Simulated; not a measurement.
# Simulated XPS, UPS and emission spectra of Gd5Br8, part 3 of 3

What would valence photoemission of Gd5Br8 look like, and what sets its shape? Spin–orbit coupling is left out of the bands throughout.

DFT, PBE, plane-wave PAW, default files, scalar-relativistic (the session's first sound run).

So far, magnetization (μB): step 2 (the base run, PBE) 37.5; step 3 (with a Hubbard U, PBE+U) 39.5.

In doubt: warnings of the run leave room for a lower electronic state (step 4), so energies may not be the lowest and differences between runs may mislead.

## (4) Antiparallel moments

The spectrum can hang on the magnetic order, so an antiparallel start is tried.

Contents of input.yaml:

```yaml
crystal:
  lattice:
    - [9.9548550362, -1.942, 0.0]
    - [9.9548550362, 1.942, 0.0]
    - [-8.6673510018, 0.0, 10.4192531216]
  atoms:
    - { symbol: Gd, position: [0.84, 0.84, 0.3254], spin: 7.0 }
    - { symbol: Gd, position: [0.16, 0.16, 0.6746], spin: -7.0 }
    - { symbol: Gd, position: [0.0, 0.0, 0.0], spin: 7.0 }
    - { symbol: Gd, position: [0.5148, 0.5148, 0.3907], spin: -7.0 }
    - { symbol: Gd, position: [0.4852, 0.4852, 0.6093], spin: 7.0 }
    - { symbol: Br, position: [0.294, 0.294, 0.4278] }
    - { symbol: Br, position: [0.706, 0.706, 0.5722] }
    - { symbol: Br, position: [0.3324, 0.3324, 0.1612] }
    - { symbol: Br, position: [0.6676, 0.6676, 0.8388] }
    - { symbol: Br, position: [0.6371, 0.6371, 0.0984] }
    - { symbol: Br, position: [0.3629, 0.3629, 0.9016] }
    - { symbol: Br, position: [0.9605, 0.9605, 0.756] }
    - { symbol: Br, position: [0.0395, 0.0395, 0.244] }
magnetization:
  spin_polarized: true
kpoints:
  mp_grid: { grid: [6, 6, 2] }
  band_path:
    path:
      - [[0.0, 0.0, 0.0], [-0.266098, 0.266098, 0.0]]
      - [[-0.733902, -0.266098, 0.0], [-0.5, -0.5, 0.0], [0.0, 0.0, 0.0], [-0.5, -0.5, 0.5], [-0.749026, -0.250974, 0.5]]
      - [[-0.250974, 0.250974, 0.5], [0.0, 0.0, 0.5], [0.0, 0.0, 0.0]]
      - [[-0.5, 0.0, 0.5], [0.0, 0.0, 0.0], [-0.5, 0.0, 0.0]]
    npoints: 6
scf:
  occupations: { method: fermi_dirac, width: 0.02 }
  n_extra_bands: 30
hamiltonian:
  xc: pbe
  pseudopotentials: { kind: paw }
  hubbard: [{ species: Gd, l: f, u_eff: 6 }]
output:
  forces: true
  stress: true
  dos:
    projected: true
    de: 0.05
    e_range: [-30, 12]
    nscf_kmesh: { grid: [10, 10, 4] }
  fatbands: true
```

Command:

```sh
> dft run input.yaml --threads 4 --pin off --max-ram 12288MiB --backend cpu --events-out ev --progress --plain --runs-dir out
```

Run time: 4.6 min. Hardware: 4 threads of AMD EPYC 9R45, shared host; peak memory 6.6 GiB; 18 min of CPU time.

This step gave:

| Quantity | Value |
| --- | --- |
| free energy | -68945.3935 eV |
| energy at zero smearing | -68945.3895 eV |
| smearing term TS | 0.008001 eV |
| Fermi energy | 8.395 eV |
| magnetization | 7.554 μB |
| absolute magnetization | 38.51 μB |
| symmetry operations | 2 |
| pressure | 1.990 GPa |
| share of occupied states in no projected shell | 0.0029 of the occupied states in the window |
| DOS at the Fermi level | 7.028 states/eV/cell |

The electronic bands at the labelled points (eV, zero at the Fermi level; # counts the bands kept):

```
     point  up #48  up #49  up #50  up #51  down #40  down #41  down #42  down #43
         Γ   -0.63   -0.21    0.10    0.70     -0.76     -0.21      0.11      0.53
   halfway   -0.10    0.14    0.34    0.58     -0.48     -0.09      0.15      0.40
         C   -0.57   -0.10    0.25    0.51     -0.76     -0.54     -0.09      0.41
jump to C2   -0.57   -0.10    0.25    0.51     -0.76     -0.54     -0.09      0.41
   halfway   -0.12    0.15    0.27    0.45     -0.51     -0.10      0.17      0.40
        Y2   -0.68   -0.26   -0.01    0.75     -0.76     -0.25      0.00      0.51
   halfway   -0.70   -0.24    0.05    0.73     -0.76     -0.23      0.04      0.41
         Γ   -0.63   -0.21    0.10    0.70     -0.76     -0.21      0.11      0.53
   halfway   -0.67   -0.27    0.04    0.73     -0.77     -0.26      0.06      0.45
        M2   -0.73   -0.32   -0.01    0.75     -0.78     -0.30      0.00      0.38
   halfway   -0.14    0.10    0.23    0.45     -0.50     -0.11      0.15      0.33
         D   -0.57   -0.17    0.30    0.49     -0.78     -0.54     -0.12      0.38
jump to D2   -0.57   -0.17    0.30    0.49     -0.78     -0.54     -0.12      0.38
   halfway   -0.16    0.13    0.33    0.46     -0.52     -0.12      0.16      0.42
         A   -0.72   -0.24    0.02    0.74     -0.80     -0.20      0.00      0.43
   halfway   -0.67   -0.22    0.05    0.72     -0.78     -0.20      0.06      0.47
         Γ   -0.63   -0.21    0.10    0.70     -0.76     -0.21      0.11      0.53
jump to L2   -0.53   -0.20    0.27    0.45     -0.77     -0.52     -0.13      0.37
   halfway   -0.11    0.15    0.31    0.48     -0.48     -0.09      0.18      0.38
         Γ   -0.63   -0.21    0.10    0.70     -0.76     -0.21      0.11      0.53
   halfway   -0.10    0.16    0.32    0.48     -0.48     -0.09      0.18      0.40
        V2   -0.60   -0.12    0.35    0.46     -0.78     -0.56     -0.10      0.41
```

Of the projections kept (Gd s, Gd d, Gd f, Br s, Br p, not projected), the largest for each band there; the rest of the weight can lie on other orbitals:

```
point     up #48     up #49     up #50     up #51   down #40   down #41   down #42   down #43
    Γ  Gd d 0.83  Gd d 0.75  Gd d 0.77  Gd d 0.81  Gd d 0.84  Gd d 0.75  Gd d 0.77  Gd d 0.87
    C  Gd d 0.92  Gd d 0.74  Gd d 0.85  Gd d 0.81  Gd d 0.84  Gd d 0.91  Gd d 0.73  Gd d 0.84
   C2  Gd d 0.92  Gd d 0.74  Gd d 0.85  Gd d 0.81  Gd d 0.84  Gd d 0.91  Gd d 0.73  Gd d 0.84
   Y2  Gd d 0.85  Gd d 0.72  Gd d 0.75  Gd d 0.83  Gd d 0.83  Gd d 0.72  Gd d 0.74  Gd d 0.87
    Γ  Gd d 0.83  Gd d 0.75  Gd d 0.77  Gd d 0.81  Gd d 0.84  Gd d 0.75  Gd d 0.77  Gd d 0.87
   M2  Gd d 0.86  Gd d 0.74  Gd d 0.78  Gd d 0.81  Gd d 0.82  Gd d 0.73  Gd d 0.78  Gd d 0.84
```

Side by side:

```
                               quantity  this run  base run  difference
DOS at the Fermi level (states/eV/cell)    7.0278    15.360       -8.33
```

Of the bands kept, 3 cross the Fermi level on this path, both spins counted.

## (5) With r²SCAN

This step: DFT, r2SCAN, plane-wave PAW, default files, scalar-relativistic.

The run is repeated with r²SCAN on the same cell, to see how much the levels hang on the functional.

input.yaml, as its differences from that of step 4:

```diff
@@ -7,5 +7,5 @@
     - { symbol: Gd, position: [0.84, 0.84, 0.3254], spin: 7.0 }
-    - { symbol: Gd, position: [0.16, 0.16, 0.6746], spin: -7.0 }
+    - { symbol: Gd, position: [0.16, 0.16, 0.6746], spin: 7.0 }
     - { symbol: Gd, position: [0.0, 0.0, 0.0], spin: 7.0 }
-    - { symbol: Gd, position: [0.5148, 0.5148, 0.3907], spin: -7.0 }
+    - { symbol: Gd, position: [0.5148, 0.5148, 0.3907], spin: 7.0 }
     - { symbol: Gd, position: [0.4852, 0.4852, 0.6093], spin: 7.0 }
@@ -34,5 +34,4 @@
 hamiltonian:
-  xc: pbe
+  xc: r2scan
   pseudopotentials: { kind: paw }
-  hubbard: [{ species: Gd, l: f, u_eff: 6 }]
 output:
```

Run time: 3.1 min. Hardware: 4 threads; peak memory 5.8 GiB.

Numbers from this step:

* free energy: -69096.8364 eV
* energy at zero smearing: -69096.8331 eV
* smearing term TS: 0.006438 eV
* Fermi energy: 8.545 eV
* magnetization: 39.93 μB
* absolute magnetization: 40.26 μB
* symmetry operations: 4
* pressure: 1.637 GPa
* share of occupied states in no projected shell: 0.0033 of the occupied states in the window
* DOS at the Fermi level: 7.784 states/eV/cell

Electronic bands along the path, in eV, zero at the Fermi level; # counts the bands kept:

```
     point  up #64  up #65  up #66  up #67  down #26  down #27  down #28  down #29
         Γ   -0.95    0.07    0.29    0.40      0.00      0.09      0.10      0.13
   halfway   -0.62   -0.38    0.34    0.66      0.06      0.10      0.11      0.11
         C   -0.70   -0.36    0.38    0.76      0.09      0.10      0.11      0.12
jump to C2   -0.70   -0.36    0.38    0.76      0.09      0.10      0.11      0.12
   halfway   -0.55   -0.24    0.09    0.56      0.05      0.11      0.11      0.12
        Y2   -0.96    0.13    0.30    0.49      0.00      0.09      0.10      0.13
   halfway   -1.00    0.12    0.32    0.45      0.00      0.09      0.10      0.13
         Γ   -0.95    0.07    0.29    0.40      0.00      0.09      0.10      0.13
   halfway   -0.98    0.10    0.30    0.43      0.01      0.10      0.10      0.14
        M2   -1.03    0.13    0.32    0.45      0.01      0.10      0.10      0.14
   halfway   -0.55   -0.40    0.23    0.55      0.06      0.11      0.11      0.11
         D   -0.77   -0.32    0.31    0.78      0.09      0.10      0.12      0.13
jump to D2   -0.77   -0.32    0.31    0.78      0.09      0.10      0.12      0.13
   halfway   -0.61   -0.34    0.23    0.48      0.06      0.11      0.11      0.11
         A   -0.95    0.12    0.33    0.46      0.01      0.10      0.10      0.15
   halfway   -0.95    0.09    0.31    0.43      0.01      0.09      0.10      0.14
         Γ   -0.95    0.07    0.29    0.40      0.00      0.09      0.10      0.13
jump to L2   -0.77   -0.37    0.33    0.79      0.09      0.10      0.12      0.13
   halfway   -0.55   -0.34    0.22    0.56      0.06      0.10      0.11      0.11
         Γ   -0.95    0.07    0.29    0.40      0.00      0.09      0.10      0.13
   halfway   -0.56   -0.34    0.22    0.59      0.06      0.10      0.11      0.11
        V2   -0.71   -0.30    0.35    0.77      0.09      0.10      0.11      0.13
```

Of the projections kept (Gd s, Gd d, Gd f, Br s, Br p, not projected), the largest for each band there; the rest of the weight can lie on other orbitals:

```
point     up #64     up #65     up #66     up #67   down #26   down #27   down #28   down #29
    Γ  Gd d 0.85  Gd d 0.81  Gd d 0.99  Gd d 0.88  Gd f 0.97  Gd f 0.96  Gd f 0.99  Gd f 0.96
    C  Gd d 0.80  Gd d 0.90  Gd d 0.80  Gd d 0.89  Gd f 0.98  Gd f 0.97  Gd f 0.96  Gd f 0.99
   C2  Gd d 0.80  Gd d 0.90  Gd d 0.80  Gd d 0.89  Gd f 0.98  Gd f 0.97  Gd f 0.96  Gd f 0.99
   Y2  Gd d 0.86  Gd d 0.83  Gd d 0.99  Gd d 0.88  Gd f 0.97  Gd f 0.97  Gd f 0.99  Gd f 0.96
    Γ  Gd d 0.85  Gd d 0.81  Gd d 0.99  Gd d 0.88  Gd f 0.97  Gd f 0.96  Gd f 0.99  Gd f 0.96
   M2  Gd d 0.86  Gd d 0.83  Gd d 0.98  Gd d 0.84  Gd f 0.97  Gd f 0.98  Gd f 0.99  Gd f 0.96
```

The DOS has structure finer than the step of the table below, so its rows give means over 1 eV, whole bins alone (the curve runs from -27.1 to 1.77 eV). Peaks (eV: height): total -6.4: 68.9, -6.1: 101, 0.8: 70.7, 1.1: 58.3; Gd 4f -6.5: 58.8, -6.1: 83.5, 0.8: 61.9, 1.1: 51.9; Br 4p -4.8: 24.1, -4.2: 18.6; Gd 5d -1.2: 6.16, 0.4: 9.24, 0.8: 6.96, 1.3: 7.17; Gd 6s -17.4: 1.52, -6.6: 0.949, -6.3: 1.14, -1.0: 0.866.

* holds the states left over by the projection beside any projected weight of its own. Table of DOS by E, zero at the Fermi level; means over each step; 7 of 8 lines; values in states/eV/cell:

```
E (eV)  total    Gd 4f    Br 4p    Gd 5d    Gd 6s   Gd 6p*    Br 4s
   -26   1.77        0   0.0173  0.00219  0.00154        0   0.0108
   -25   9.57   5.4e-4   0.0701   0.0501   0.0273        0   0.0437
   -24   3.66   1.9e-4   0.0112   0.0163  0.00971        0  0.00509
   -23   3.07   1.1e-4   0.0432  0.00717  0.00543        0   0.0497
   -22   9.00   8.1e-4   0.0944   0.0696   0.0406        0    0.122
   -21   2.94   2.0e-4   0.0122   0.0164   0.0127        0   0.0133
   -20      0        0        0        0        0        0        0
   -19      0        0        0        0        0        0        0
   -18   1.91   9.0e-4  0.00294   0.0997    0.258   0.0213     1.53
   -17   14.1   0.0152   0.0186    0.974    0.432    0.308     12.3
   -16      0        0        0        0        0        0        0
   -15      0        0        0        0        0        0        0
   -14      0        0        0        0        0        0        0
   -13      0        0        0        0        0        0        0
   -12      0        0        0        0        0        0        0
   -11      0        0        0        0        0        0        0
   -10      0        0        0        0        0        0        0
    -9      0        0        0        0        0        0        0
    -8      0        0        0        0        0        0        0
    -7   15.3     12.6     2.10    0.265    0.254   0.0232   0.0287
    -6   38.3     21.9     13.6     1.87    0.640    0.165    0.135
    -5   21.0    0.505     18.2     1.73    0.176    0.236    0.108
    -4   8.39    0.122     7.86    0.317   0.0217   0.0558   0.0143
    -3  0.134   1.3e-4   0.0262   0.0421   0.0524  0.00854  0.00480
    -2   1.57  0.00302    0.201    0.999    0.277   0.0745   0.0138
    -1   4.14   0.0530    0.350     3.13    0.406    0.172   0.0326
     0   11.2     7.48    0.269     3.13   0.0952    0.218   0.0183
     1   33.2     26.4    0.561     5.58    0.208    0.474   0.0371
```

Maxima picked by a test of local sharpness, so broad peaks and shoulders can be missing; peaks within 0.45 eV of a curve's cut are left out. Valence peaks, by row:

```
photon energy (eV)  binding energy (eV)  height (% of the maximum within 13 eV)  main shell  its share (%)
              21.2                 4.95                                     100       Br 4p          87.91
              21.2                  1.3                                   25.75       Gd 5d          88.94
              21.2                  0.7                                   20.21       Gd 5d          90.53
               150                 6.95                                   47.73       Gd 4f          99.22
               150                 6.25                                     100       Gd 4f          98.52
              1487                 24.7                                   14.35       Gd 5p          98.75
              1487                21.75                                   13.53       Gd 5p           97.6
              1487                17.25                                   14.07       Br 4s          91.68
              1487                 6.25                                     100       Gd 4f          88.61
              5415                 24.7                                   103.7       Gd 5p          99.21
              5415                21.75                                   97.51       Gd 5p          98.29
              5415                17.25                                   94.57       Br 4s          94.81
              5415                  6.2                                     100       Gd 4f          56.93
              5415                 4.95                                   66.63       Br 4p          86.83
              5415                  1.3                                   11.19       Gd 5d          73.58
              9252                 24.7                                   201.4       Gd 5p          99.27
              9252                21.75                                   189.4       Gd 5p          98.35
              9252                17.25                                   190.3       Br 4s          95.71
              9252                 6.15                                     100       Br 4p          53.92
              9252                 4.95                                   91.64       Br 4p          88.86
              9252                  2.4                                   6.314       Br 4p          38.57
              9252                 1.25                                   14.77       Gd 5d          67.68
```

Spectra as before, but with a recipe of its own (widths, and in some runs the light), which changes peak heights and what is resolved: Gaussian 0.15 eV, Lorentzian 0.2 eV plus 0.03 times the binding energy, unpolarised light, analyser at 45°, Fermi edge at 20 K; some photon energies differ too.

Side by side:

```
                               quantity  this run  base run  difference
DOS at the Fermi level (states/eV/cell)    7.7843    15.360       -7.58
```

## (6) Other settings

This step: DFT, PBE, plane-wave PAW, default files, scalar-relativistic; changed: accuracy = "low".

Other settings are tried.

input.yaml, as its differences from that of step 5:

```diff
@@ -23,9 +23,2 @@
   mp_grid: { grid: [6, 6, 2] }
-  band_path:
-    path:
-      - [[0.0, 0.0, 0.0], [-0.266098, 0.266098, 0.0]]
-      - [[-0.733902, -0.266098, 0.0], [-0.5, -0.5, 0.0], [0.0, 0.0, 0.0], [-0.5, -0.5, 0.5], [-0.749026, -0.250974, 0.5]]
-      - [[-0.250974, 0.250974, 0.5], [0.0, 0.0, 0.5], [0.0, 0.0, 0.0]]
-      - [[-0.5, 0.0, 0.5], [0.0, 0.0, 0.0], [-0.5, 0.0, 0.0]]
-    npoints: 6
 scf:
@@ -34,3 +27,3 @@
 hamiltonian:
-  xc: r2scan
+  xc: pbe
   pseudopotentials: { kind: paw }
@@ -44,2 +37,2 @@
     nscf_kmesh: { grid: [10, 10, 4] }
-  fatbands: true
+accuracy: low
```

The job ended after 5.9 min (4 threads; peak memory 7.1 GiB; 23 min of CPU time).

The setting was moved on purpose (accuracy = "low"), yet the run converged, and its energy lies within 1 meV an atom of the base run's, at the same geometry.

Side by side:

```
                    quantity   this run  sound run  difference
            free energy (eV)  -68946.58  -68946.58     4.4e-11
energy at zero smearing (eV)  -68946.57  -68946.57     1.6e-10
       smearing term TS (eV)   0.023684   0.023684     2.2e-10
           Fermi energy (eV)     8.4732     8.4732     -5.9e-8
      gap by band count (eV)   -0.20667   -0.20667     -5.6e-8
          magnetization (μB)     37.532     37.532     -2.1e-7
 absolute magnetization (μB)     37.729     37.729     -2.0e-7
              pressure (GPa)     2.4651     2.4651      4.1e-7
```

## (7) Results

| Quantity | Value |
| --- | --- |
| least gap on the mesh and the path | under 0.05 eV or none |
| strongest listed peak within 13 eV of the zero, at 1486.7 eV | 4.8 eV binding, mostly Gd 4f |
| strongest listed peak within 13 eV of the zero, at 21.2 eV | 4.5 eV binding, mostly Br 4p |
| Gd 4f centre of the filled part | -4.67 eV (7.2 states an atom) |
| PBE (6.8 min on 4 threads) | no clear gap, highest Al Kα peak within 13 eV at 4.8 eV (Gd 4f) |
| +U (2.6 min on 4 threads) | no clear gap, highest Al Kα peak within 13 eV at 8.8 eV (Gd 4f) |
| antiparallel start, +U, ending at a net 7.6 μB (4.6 min on 4 threads) | no clear gap, highest Al Kα peak within 13 eV at 8.7 eV (Gd 4f) |
| r²SCAN (3.1 min on 4 threads) | no clear gap, highest Al Kα peak within 13 eV at 6.2 eV (Gd 4f) |

What this shows: Gd5Br8 is without a gap at the base level, and its valence spectrum changes with photon energy as the shells' cross sections do. At 21.2 eV the valence spectrum has its highest listed peaks within 10.8 eV at 4.5 eV (Br 4p), 5.0 eV (Br 4p) and 5.5 eV (Br 4p). At 1486.7 eV the valence spectrum has its highest listed peak within 13 eV at 4.8 eV (Gd 4f). The shell named is the one with most of the intensity, cross sections included, not always the one with most states there. In the main run, from 1486.7 eV towards hard X-rays the Br 4s share grows by 14 points, as its cross section falls more slowly with photon energy than those of the shells it gains on. At 21.2 eV the area is led by Br 4p (86 %), at 9251.7 eV by Gd 5p (61 %), a shell that the model's window at 21.2 eV leaves out. These are Kohn–Sham levels; self-energy shifts and satellites are missing. Each run has its own recipe for the spectra (widths, photon energies, in some runs the light), so peak heights and places can differ between runs for that reason too. The state is magnetic, reached from one typed start. Band theory can't give the multiplets or the screened and unscreened peaks that open f shells show in photoemission, so the f part is a rough guide. Spin–orbit coupling is left out, which matters for the heavy atoms here.

[Logs are printed without paths, hosts, clocks, repeated set-up lines and the standing remarks that a program may print on its own settings, such as how far it seeks lower states.]

[Hosts, paths, dates, database ids (printed as entryN), source tags and the programs' standing remarks are cut or masked in the printed files.]

[Maps of the electrostatic potential energy from the program leave out the sawtooth potential of an applied field or a dipole correction, so their vacuum need not be flat; work functions include it.]

[Peak lists hold at most the 14 tallest peaks of each spectrum; further lines can be left out.]
